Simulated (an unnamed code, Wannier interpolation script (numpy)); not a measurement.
# BaHg: cost and accuracy of the Hall conductivities, part 2 of 2

Aim: repeat the whole chain for BaHg with tighter settings, and see what each step buys.

unnamed code; PBEsol, plane waves, spinors with spin–orbit coupling; Wannier interpolation.

So far. Step 8 (Self-consistent run, the unnamed code): The run, held to time reversal, converged; its Fermi energy lies at 9.83 eV on this program's zero. Step 8 (Self-consistent run, the unnamed code): Against the run before, the free energy moves by -8.4 meV an atom.

**9. Overlaps and projections**

Level of this step: PBEsol plane-wave DFT on spinors with spin-orbit coupling, PAW potentials; Wannier functions (unnamed code).

The Wannier step is made anew for this run.

Trial orbitals: Ba 6s, Ba 6p, Ba 5d, Hg 6s, Hg 6p and Hg 5d (36 spinor functions). The windows are counted from the Fermi energy of the run before: outer to 23.0 eV above it, frozen to 4.0 eV.

Contents of input.yaml:

```yaml
crystal:
  lattice:
    - [4.17876004, 0.0, 0.0]
    - [0.0, 4.17876004, 0.0]
    - [0.0, 0.0, 4.17876004]
  atoms:
    - { symbol: Ba, position: [0.0, 0.0, 0.0] }
    - { symbol: Hg, position: [0.5, 0.5, 0.5] }
kpoints:
  mp_grid: { grid: [7, 7, 7] }
scf:
  occupations: { method: fermi_dirac, width: 0.05 }
  n_extra_bands: 24
  max_iter: 120
hamiltonian:
  xc: pbesol
magnetization:
  noncollinear: true
  spin_orbit: true
checkpoint:
  read: ck
output:
  wannier:
    kmesh: [4, 4, 4]
    projections:
      - { species: Ba, l: s, shell: 6 }
      - { species: Ba, l: p, shell: 6 }
      - { species: Ba, l: d, shell: 5 }
      - { species: Hg, l: s, shell: 6 }
      - { species: Hg, l: p, shell: 6 }
      - { species: Hg, l: d, shell: 5 }
    seedname: w
    disentanglement: { window: [1.74, 32.83], frozen_window: [1.74, 13.83] }
```

Started as:

```sh
$ dft run input.yaml --threads 2 --pin off --max-ram 5120MiB --backend cpu --events-out ev --progress --plain --runs-dir out
```

Numbers of over 12 decimals in the logs are rounded to 6 here.

What it wrote:

```text
[...]
Crystal: 2 atoms, lattice volume = 72.970 Å³
Basis set: ecut = 420 eV, 1365 PW (Γ)
Bands: 54, of which v1, the nominal top of the filled ones, is band 30 counted from 1 (29 counted from 0)
Symmetry: 48 space group operations + 48 with time reversal
[...]
k-points: 20 of 343
Projection manifold: j_resolved (fully-relativistic pseudo-atomic orbitals)
[...]
k-point 0: bands = [... 26 lower, 3.8813, 3.8813, 10.8181, 10.8181, 10.8181, 10.8181, 12.6565, 12.6565, ... 20 higher]
  k-point 1: bands = [... 26 lower, 4.1295, 4.1295, 10.6429, 10.6429, 10.8405, 10.8405, 12.3125, 12.3125, ... 20 higher]
  k-point 2: bands = [... 26 lower, 4.7900, 4.7900, 9.4880, 9.4880, 10.8945, 10.8945, 11.8239, 11.8239, ... 20 higher]
  k-point 19: bands = [... 26 lower, 6.5811, 6.5811, 8.6718, 8.6718, 9.1145, 9.1145, 9.5993, 9.5993, ... 20 higher]
[key lines of the parts left out:]
SCF converged after 3 iterations
Magnetization: |M| = 0.0000 μB,  M = (+0.0000, +0.0000, +0.0000) μB
Free energy (F): -19576.318625 eV
Fermi energy:    9.829603 eV
```

It took 51 s on 2 threads of Arm Neoverse V1, shared host; peak memory 0.94 GiB; 98 s of CPU time.

The run warns that some states missed the solver's threshold; the test on the path below shows whether that reached the model.

The run wrote the overlaps, projections and energies for the next step.

**10. Interpolation on dense meshes**

The script again builds its own model from the overlaps and sums it.

Contents of berry.in:

```
seed = w
model = projections
fermi_energy = 9.82959
temperature = 300
threads = 2
electrons = 14
meshes = 20 20 20  40 40 40  60 60 60
reduce_mesh = true
outer_window = 1.74 31.08
frozen_window = 1.74 13.83
subspace_iterations = 15
spread_steps = 150
start = atomic
broadening = 0.1
bands_file = bands.tsv
path = 0 0 0  0 0.5 0  0.5 0.5 0  0 0 0  0.5 0.5 0.5  0 0.5 0
check_window = 1.5
```

Started as:

```sh
$ python berry.py berry.in
```

What it wrote:

```text
Wannier interpolation of Berry-phase quantities

 bands 96, functions 36, k-points 64 (4 4 4), neighbours 6
 states in the outer window: 70 to 76; frozen: 18 to 22
 subspace: Omega_I = 56.8574 A^2 after 15 iterations; least singular value of the projections 5.40e-02; spread descent 40 steps; share on the trial orbitals 0.9864
 total spread 88.7573 A^2
   n      centre (A)                     spread (A^2)
   1    0.0000    0.0000    0.0000     3.3930
   2    0.0000    0.0000    0.0000     3.3930
   3    0.0000    0.0000    0.0000     4.5476
   4    0.0000    0.0000   -0.0001     4.5476
   5   -0.0001    0.0000    0.0000     4.5469
   6    0.0000    0.0000    0.0000     4.5469
[...]
sums are averaged over 96 operations of the point group (48 with time reversal)
 Fermi level of the model for 14 electrons at 300 K: 9.9146 eV (+85 meV from the typed one)

 bands on the path within 1.5 eV of the Fermi level: miss against the run's own, r.m.s. 36.5 meV, largest 134 meV (692 levels)
 model ready after 9 s

 anomalous Hall conductivity at the Fermi level (S/cm)
   mesh            T = 0: yz          zx          xy    |  T: yz          zx          xy       seconds   points summed
   20   20   20          0.0         0.0         0.0  |         0.0         0.0         0.0      10.7      8000
   40   40   40          0.0         0.0         0.0  |         0.0         0.0         0.0       4.9      3584
   60   60   60          0.0         0.0         0.0  |         0.0         0.0         0.0      10.3      7680
 mesh 20 20 20: spin Hall z:xy x:yz y:zx      59.2      59.2      59.2; orbital    1319.9    1319.9    1319.9; Nernst   0.000   0.000   0.000
 mesh 40 40 40: spin Hall z:xy x:yz y:zx      57.8      57.8      57.8; orbital    1318.3    1318.3    1318.3; Nernst   0.000   0.000   0.000
 mesh 60 60 60: spin Hall z:xy x:yz y:zx      57.2      57.2      57.2; orbital    1317.5    1317.5    1317.5; Nernst   0.000   0.000   0.000
 largest part removed by the averaging on the shifted mesh 20 20 20 (noise of model and mesh): ahc 0, shc 4, ohc 5

 at the Fermi level, T = 300 K: states below 13.998, density of states 1.378 /eV a cell
[...]
plasma energies xx yy zz (eV):    4.317    4.317    4.317
[...]
spin Hall conductivity ((hbar/e) S/cm); rows current, columns field
   x         0.0        0.0        0.0
             0.0        0.0       57.2
             0.0      -57.2        0.0
   y         0.0        0.0      -57.2
             0.0        0.0        0.0
            57.2        0.0        0.0
   z         0.0       57.2        0.0
           -57.2        0.0        0.0
             0.0        0.0        0.0
 orbital (atom-centred) Hall conductivity ((hbar/e) S/cm); rows current, columns field
   x         0.0        0.0        0.0
             0.0        0.0     1317.5
             0.0    -1317.5        0.0
   y         0.0        0.0    -1317.5
             0.0        0.0        0.0
          1317.5        0.0        0.0
   z         0.0     1317.5        0.0
         -1317.5        0.0        0.0
             0.0        0.0        0.0
[...]
done after 35 s
```

It took 36 s on 2 threads; peak memory 0.33 GiB; 64 s of CPU time.

Counting electrons on the dense mesh moves the Fermi energy by +85 meV from the typed one; the mesh and smearing of the self-consistent run and the miss of the model all enter. All sums of the script use the moved value.

The model follows the run's bands within 1.5 eV of the Fermi energy to 36 meV r.m.s. and 134 meV at worst, inside the 50 and 400 meV that were set as limits.

On the meshes from coarse to fine the spin Hall component z:xy at 300 K reads 59, 58 and 57 (hbar/e) S/cm. The last step changes it by about 1 %, so at the Fermi energy the sum has settled for this model.

**11. Trends**

```csv
run,spin Hall conductivity ((hbar/e) S/cm),"miss along the path near the Fermi energy, r.m.s. (eV)",core-minutes
"420 eV, SCF 5×5×5, Wannier 4×4×4",63,0.0324,3.7
"420 eV, SCF 7×7×7, Wannier 4×4×4",57,0.0365,3.9
```

The runs together, line z:xy. The spin Hall conductivity, z:xy by shift of the Fermi energy, zero at the neutral filling; values in (hbar/e) S/cm:

| shift of the Fermi energy (eV) | 420 eV, SCF 5×5×5, Wannier 4×4×4 | 420 eV, SCF 7×7×7, Wannier 4×4×4 |
| --- | --- | --- |
| -1.50 | -1.1 | -0.7 |
| -1.40 | 6.4 | 6.8 |
| -1.35 | 12.6 | 12.9 |
| -1.25 | 27.6 | 27.6 |
| -1.20 | 35.3 | 35 |
| -1.10 | 48.6 | 48.1 |
| -1.00 | 53.6 | 53.3 |
| -0.95 | 42.4 | 42.6 |
| -0.85 | 10.2 | 12 |
| -0.75 | -6 | -3.4 |
| -0.70 | -11.3 | -8.5 |
| -0.60 | -17 | -14.6 |
| -0.55 | -17.6 | -15.8 |
| -0.45 | -12.5 | -12.7 |
| -0.35 | 2.6 | -0.4 |
| -0.30 | 11.5 | 7.6 |
| -0.20 | 28.6 | 23.3 |
| -0.10 | 45.8 | 39.8 |
| -0.05 | 54.2 | 48.1 |
| 0.00 | 63.2 | 57.2 |
| 0.05 | 71.9 | 66.1 |
| 0.10 | 80.7 | 75.3 |
| 0.20 | 100 | 95.7 |
| 0.30 | 125 | 121 |
| 0.35 | 141 | 138 |
| 0.45 | 188 | 187 |
| 0.55 | 245 | 246 |
| 0.60 | 273 | 275 |
| 0.70 | 315 | 315 |
| 0.75 | 300 | 294 |
| 0.85 | 114 | 84.2 |
| 0.95 | -45.9 | -53.3 |
| 1.00 | -48.1 | -50.8 |
| 1.10 | -19.9 | -18.3 |
| 1.20 | -5 | -4 |
| 1.25 | -18.7 | -17.5 |
| 1.35 | 32.6 | 29.3 |
| 1.40 | 20 | 18.5 |
| 1.50 | -39.6 | -40.1 |

**12. Summary of results**

| Item | Value |
| --- | --- |
| spin Hall conductivity z:xy, 420 eV, SCF 5×5×5, Wannier 4×4×4 | 63 (hbar/e) S/cm |
| spin Hall conductivity z:xy, 420 eV, SCF 7×7×7, Wannier 4×4×4 | 57 (hbar/e) S/cm |

**Reading.** Runs whose values don't stand are left out. From the first to the last of the runs compared the spin Hall conductivity goes from 63 to 57 (hbar/e) S/cm, at 1.1 times the cost; the last two still differ by 6, so even the tightest is not shown to be converged. Only the intrinsic part is computed; wherever there are carriers, scattering adds side-jump and skew parts of either sign. The cell comes from a database of computed structures and need not be a phase that has been made.

[Logs and program files are shortened in this print: banners, set-up blocks, solver, clock and traceback lines can be left out without a mark of their own.]

[Logs are printed without paths, hosts, clocks, repeated set-up lines and the standing remarks that a program may print on its own settings, such as how far it seeks lower states.]

[Hosts, paths, dates, database ids (printed as entryN), source tags and the programs' standing remarks are cut or masked in the printed files.]

[Where a cell is said to come from a database of computed structures, the database is the Materials Project.]

[Lattice constants of own cells that a recipe calls measured were typed without a cited source.]
